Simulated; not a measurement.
# C_N in Si3N4 (P6_3/m), charge +1, part 2 of 2

Aim: the structure, spin and electronic states of C_N in Si3N4 (P6_3/m) with charge +1. The model is a cell of 126 host atoms with 1 N taken out and 1 C put in.

Plane-wave PAW DFT, PBEsol; relaxation and single points of a defect supercell at fixed charge in a uniform background.

So far: The structure; Relaxing the atoms, PBEsol.

**3. Levels and charges at this geometry**

Level of this step: plane-wave PAW DFT, PBEsol; single point of a charged defect supercell on the structure relaxed with PBEsol; PAW set soft_1.

The relaxed structure is kept and the sampling changed to a 2×2×2 shifted mesh. This run also reports how far each state near the gap is spread, and the spin density at the nuclei.

The sampling is now a 2×2×2 shifted mesh.

Input file qp1_M2.point/input.yaml:

```yaml
crystal:
  checkpoint: "../qp1_M2.relax.run"
  host: checkpoint
total_charge: 1
basis:
  ecutwfc: 420
  xc_grid: 2
hamiltonian:
  xc: pbesol
  pseudopotentials: { kind: paw, paw: { folder: soft_1 }, xc_functional: pbe }
kpoints:
  mp_grid: { grid: [2, 2, 2], shift: [0.5, 0.5, 0.5] }
magnetization:
  spin_polarized: true
  initial_magnetization: 2
  spin_locking: { lock_magnetization: hard }
scf:
  occupations: { method: fermi_dirac, width: 0.01 }
  max_iter: 60
output:
  forces: true
  eigenvalues: true
  charged_corrections:
    epsilon: [4.29, 4.29, 4.37]
    static_epsilon: [8.29, 8.29, 8.25]
    defect_position: [0.576408, 0.453208, 0.583333]
  eigenstates: { localisation: true }
  populations: true
  efg: {}
checkpoint:
  read: "../qp1_M2.relax.run"
  write: "../qp1_M2.point.run"
  compress: false
  write_wavefunctions: false
  write_every: 100000
```

Command:

```sh
dft run input.yaml --threads 8 --pin off --max-ram 22609MiB --backend cpu --events-out ev --progress --plain --runs-dir out
```

Numbers of over 12 decimals in the logs are rounded to 6 here.

Output:

```text
[...]
crystal.checkpoint: the structure is that of <dir>, a `relax` run, at its step 5: its result, under pbesol at a charge of 1 e; 126 atoms read, 0 with a starting moment; crystal.structure_sha256 for this input is
[...]
Crystal: 126 atoms, lattice volume = 1318.628 Å³
Basis set: ecut = 420 eV, 25805 PW (Γ), exchange–correlation on 180×180×120 points (8 copies of the dense FFT grid, shifted against one another)
Bands: 414, of which v1, the nominal top of the filled ones, is band 287 counted from 1 (286 counted from 0)
Symmetry: 1 space group operations
[...]
k-points: 4 of 8 (time reversal used)
[...]
Stability of the state it starts from, as read at its close in the collinear treatment: not read negative (Ritz values of 1 − χ₀K, real part plus size of imaginary part, from 1.1 to 1.7, by its mixing steps under no symmetry); [...]
Starting moments: Σ|m| = 2 μB on 126 of 126 sites; this step starts from the density that it was given
[...]
iter 1 solved again at ethr=2.89e-6 eV; its pass at ethr=3.10e-3 eV (dr2=1.66e-2 eV) is discarded
SCF iter   1: F=—  HF=-60836.727962 eV  |F-HF|=—  |Δ(HF+E_count)|=         —  Δρ=8.68e-4 (↑1.41e-5 ↓8.68e-4)  dr2=1.61e-2  dr2_m=2.27e-3  M=2.000 μB ∫|m|=2.120 μB  β_m=0.30  ethr=2.89e-6  ⟨swp⟩=8.1  Hψ=26540  notcnv=0
[...]
spin=Collinear: Kerker preconditioning applied to the charge; magnetization (m = ρ↑ − ρ↓) channel mixes plain (no charge-response kernel on spin).
SCF iter   2: F=—  HF=-60836.726635 eV  |F-HF|=—  |Δ(HF+E_count)|=   1.33e-3  Δρ=5.19e-4 (↑1.03e-4 ↓5.19e-4)  dr2=6.30e-3  dr2_m=9.89e-4  M=2.000 μB ∫|m|=2.120 μB  β_m=0.49  ethr=2.80e-6  ⟨swp⟩=1.4  Hψ=3315  notcnv=0
[...]
SCF iter  11: F=-60836.725263 eV  HF=-60836.725263 eV  |F-HF|=2.11e-8  |Δ(HF+E_count)|=   4.77e-9  Δρ=5.96e-7 (↑3.77e-7 ↓5.96e-7)  dr2=2.99e-8  dr2_m=3.20e-10  M=2.000 μB ∫|m|=2.124 μB  ethr=1.15e-11  ⟨swp⟩=3.0  Hψ=7747  notcnv=0
SCF 1 converged in 11 iterations: F = -60836.725263 eV  dr2 = 2.99e-8
[...]
SCF converged after 11 iterations
[...]
Magnetization: 2.0000 μB (288.0000 up, 286.0000 down)
Absolute magnetization: 2.1272 μB (∫|ρ↑−ρ↓|, with the PAW one-centre terms)
[...]
Per-site moments (μB) at R_I (Å): [(-0.000117094, 0.715384), (-4.139645882607266e-5, 0.714397), (-0.00016884, 0.715687), [... 123 left out ...]
Free energy (F): -60836.725263 eV
[...]
Internal energy: -60836.718351 eV  (E = F + TS)
E sigma→0 (E₀):  -60836.721807 eV
Entropy (-TS):   -0.006912 eV (-0.055 meV/atom)
Fermi energy:    7.974411 (↑ 10.360443, ↓ 7.888464) eV
[...]
--- Forces (eV/Å), atoms counted from 1 ---
  atom   1  Si     0.03650513    -0.05827307    -0.00570414
  atom   2  Si     0.01430514    -0.02654912     0.00529716
  [... 53 atoms left out ...]
  atom  56  Si    -0.03335797    -0.01326461    -0.01302224
  [... 2 atoms left out ...]
  atom  59  Si    -0.06371485     0.04321125     0.00750720
  [... 2 atoms left out ...]
  atom  62  N     -0.01007600     0.00028807    -0.00070327
  [... 11 atoms left out ...]
  atom  74  N      0.00600085     0.00519486    -0.00661440
  [... 6 atoms left out ...]
  atom  81  N      0.01492409    -0.00677239    -0.00120715
  [... 1 atom left out ...]
  atom  83  C      0.00904207    -0.01160423     0.00391195
  [... 17 atoms left out ...]
  atom 101  Si    -0.02084495     0.04709974    -0.01469510
  [... 6 atoms left out ...]
  atom 108  N     -0.00030944    -0.00983145     0.00536011
  [... 7 atoms left out ...]
  atom 116  N      0.00289246     0.00341186    -0.00631600
  [... 6 atoms left out ...]
  atom 123  N      0.01121251    -0.01712537     0.00746066
  [... 3 atoms left out ...]
  max |Σ_I F_I| component: 2.02e-5 eV/Å
--- PAW observables at the nuclei: V_zz in 10²¹ V/m², potentials from the cell's mean, atoms counted from 1 ---
  [... 110 lines on atoms farther from the defect left out ...]
  atom  56  Si V_zz =    -1.415680   η = 0.3272   by run symmetry: allowed
            electrostatic potential = -1360.194136 V   contact ρ = 12821.208935 e/Å³   contact ρ_s (e/Å³): all electrons -0.201206, valence -0.198248
  [... 4 lines on atoms farther from the defect left out ...]
  atom  59  Si V_zz =    -2.458690   η = 0.5127   by run symmetry: allowed
[...]
atom  62  N  V_zz =    -4.038134   η = 0.1430   by run symmetry: allowed
[...]
atom  74  N  V_zz =    -4.414318   η = 0.1595   by run symmetry: allowed
[...]
atom  81  N  V_zz =    -4.460270   η = 0.1095   by run symmetry: allowed
[...]
atom  83  C  V_zz =    +4.047408   η = 0.0681   by run symmetry: allowed
[...]
atom 101  Si V_zz =    -2.462734   η = 0.5356   by run symmetry: allowed
[...]
atom 108  N  V_zz =    -3.898058   η = 0.0689   by run symmetry: allowed
[...]
atom 116  N  V_zz =    -4.409381   η = 0.1585   by run symmetry: allowed
[...]
atom 123  N  V_zz =    -4.466218   η = 0.1092   by run symmetry: allowed
[...]
F Makov-Payne    = n/a  (the rows are of the electrons' constant alone; dft place-levels tells what screens the charge)
[...]
--- Band table (eV; the first three rows and the last of 8) ---
[...]
[... further k-points left out ...]
--- Löwdin populations: 126 sites ---
  site symbol       q [e]    m [muB]
     0     Si      2.6376    -0.0015
     1     Si      2.6394    -0.0010
  [... 53 atoms left out ...]
    55     Si      2.7061    -0.0059
  [... 2 atoms left out ...]
    58     Si      2.7075    -0.0050
  [... 2 atoms left out ...]
    61      N      5.8918     0.0453
  [... 11 atoms left out ...]
    73      N      5.8866     0.0320
  [... 6 atoms left out ...]
    80      N      5.8862     0.0366
  [... 1 atom left out ...]
    82      C      4.8047     0.7449
  [... 17 atoms left out ...]
   100     Si      2.7075    -0.0051
  [... 6 atoms left out ...]
   107      N      5.8891     0.0557
  [... 7 atoms left out ...]
   115      N      5.8868     0.0318
  [... 6 atoms left out ...]
   122      N      5.8858     0.0371
  [... 3 atoms left out ...]
  spilling = 0.014005 (of n_electrons = 574.000000)
```

The job ended after 5.4 min (8 threads of Arm Neoverse V2, shared host; peak memory 16 GiB; 38 min of CPU time).

In the SCF lines HF is the Harris–Foulkes energy and dr2 the Hartree energy of the density residual, in eV; the loop may stop once dr2 is under the threshold and the program's other checks hold. Hψ counts applications of the Hamiltonian.

Under PBEsol at a 2×2×2 shifted mesh the largest force component on this structure is 0.08 eV/Å.

States next to the filling edge at the first k-point, on the run's own zero (eigenstates.tsv). The participation number counts the atoms that a state is spread over, of 126; bands count from 0.

```
spin  band  energy (eV)  occupation  participation  largest share on  share
down   281        7.583        1.00           25.0               N66   0.08
down   282        7.623        1.00           66.1               N63   0.04
down   283        7.762        1.00           42.8               N65   0.05
down   284        7.774        1.00           40.1               N21   0.06
down   285        7.816        1.00           59.8               N23   0.05
down   286        7.891        0.44           52.3               N66   0.05
down   287        8.933        0.00            3.1               C83   0.56
down   288       12.685        0.00          108.7               Si5   0.02
down   289       12.712        0.00          106.3              Si11   0.02
down   290       12.724        0.00          108.1              Si96   0.02
down   291       12.974        0.00           99.6              Si15   0.02
  up   282        7.582        1.00           63.0               N63   0.03
  up   283        7.663        1.00           40.2               N62   0.07
  up   284        7.721        1.00           30.4               N22   0.07
  up   285        7.756        1.00           53.7               N23   0.05
  up   286        7.827        1.00           56.5               N61   0.04
  up   287        7.968        1.00           11.5               C83   0.27
  up   288       12.678        0.00          110.2               Si5   0.02
  up   289       12.704        0.00          108.6              Si91   0.02
  up   290       12.716        0.00          107.7              Si96   0.02
  up   291       12.970        0.00          101.5              Si15   0.02
  up   292       12.994        0.00           87.9              Si89   0.03
```

Löwdin populations of the atoms near the centre, and their excess over far atoms of the same element, which can also hold differences between inequivalent host sites (the log counts sites from 0):

```
 atom  distance from the centre (Å)  electrons  excess
  C83                          0.03      4.805       -
Si101                          1.79      2.708   0.069
 Si59                          1.80      2.708   0.069
 Si56                          1.82      2.706   0.068
  N62                          2.83      5.892  -0.004
 N123                          2.84      5.886  -0.010
  N81                          2.84      5.886  -0.009
 N116                          2.85      5.887  -0.009
```

The largest moments in the atoms' spheres: C83 0.36, N66 0.04, N108 0.04, N62 0.03, N123 0.03, N81 0.03 μB.

Isotropic hyperfine couplings from the contact spin densities (Fermi contact term with core polarisation, no dipolar part), the largest:

```
 atom  isotope  distance from the centre (Å)  contact spin density (e/Å³)  A (MHz)
 Si59     29Si                          1.80                       -0.242     15.9
Si101     29Si                          1.79                       -0.242     15.9
  C83      13C                          0.03                        0.189     15.8
 Si56     29Si                          1.82                       -0.201     13.2
 Si17     29Si                          4.46                      -0.0325      2.1
 Si52     29Si                          4.47                       0.0318     -2.1
 N123      14N                          2.84                       0.0810      1.9
  N81      14N                          2.84                       0.0810      1.9
 Si47     29Si                          3.61                      -0.0254      1.7
 Si89     29Si                          3.60                      -0.0253      1.7
```

From the caveats of place-levels on the PBEsol run of this state at a 2×2×2 shifted mesh, each cut to its opening words:

- charge +1 (2 μB): it parts from the run at its places by a charge that spreads by about 5 Å along one vector (2 Å or more is wide), by its potential at epsilon [4.29, 4.29, [...]
- charge +1 (2 μB): its alignment with the host at atomic sites is doubtful: the mean over the far sites moves by +0.0600 eV from their farther parts to their nearer, more than [...]
- charge +1 (2 μB): its moments are held at its close (magnetization.spin_locking), by a field of 0.085 eV a Bohr magneton, and its energy and levels are of the state that this [...]

**4. Results**

```yaml
charge: +1
total_moment: 2.00 μB, locked in the input
energy_over_the_lowest_state_of_this_charge_uncorrected: 0.08 eV
energy_gained_in_the_first_finished_relaxation_of_this_state_as_set_up: 5.31 eV, from the randomly displaced start
largest_displacement_from_the_ideal_sites: 0.08 Å
neighbours_of_c83: Si 1.80, Si 1.80, Si 1.81, N 2.80, N 2.85, N 2.85, N 2.86, N 2.86, N 2.89, N 2.89 Å
move_of_c83_off_its_site: 0.03 Å
states_at_the_filling_edge: filled in part
largest_moment_in_an_atom_s_sphere: 0.36 μB on C83
```

**Reading.** At charge +1 the cell relaxes by 5.31 eV from its start (a figure that depends in part on that start) in its first finished relaxation; after the last one (PBEsol) atoms stand up to 0.08 Å from the ideal sites. place-levels (PBEsol) holds charge +1 at 0 μB (lowest) and 2 μB (0.04 eV over the lowest), and puts (+1/0) at -0.14 eV (with band filling) above the valence top, with a gap of 4.19 eV. Another run of this charge, with another spin or start, lies 0.08 eV lower under PBEsol at a 2×2×2 shifted mesh, a margin that sampling or further relaxation can turn. The energy fell by 5.308 eV from the randomly displaced start; against the sites as typed, Si56 ends farthest off, by 0.08 Å, once the mean shift is taken out. Under PBEsol at a 2×2×2 shifted mesh, some levels at the filling edge are filled in part, under a smearing of 0.01 eV. Keep in mind: the images are only 8.7 Å apart; PBEsol makes the gap too small and tends to spread out bound carriers.

[Logs are printed without paths, hosts, clocks, repeated set-up lines and the standing remarks that a program may print on its own settings, such as how far it seeks lower states.]

[Hosts, paths, dates, database ids (printed as entryN), source tags and the programs' standing remarks are cut or masked in the printed files.]

[A defect's name tells the site on which it was built; relaxed atoms can leave that site.]

[For some hosts the program warned that the k-mesh of the response run may be too coarse for force constants and the static dielectric constant; such warnings are not shown here.]
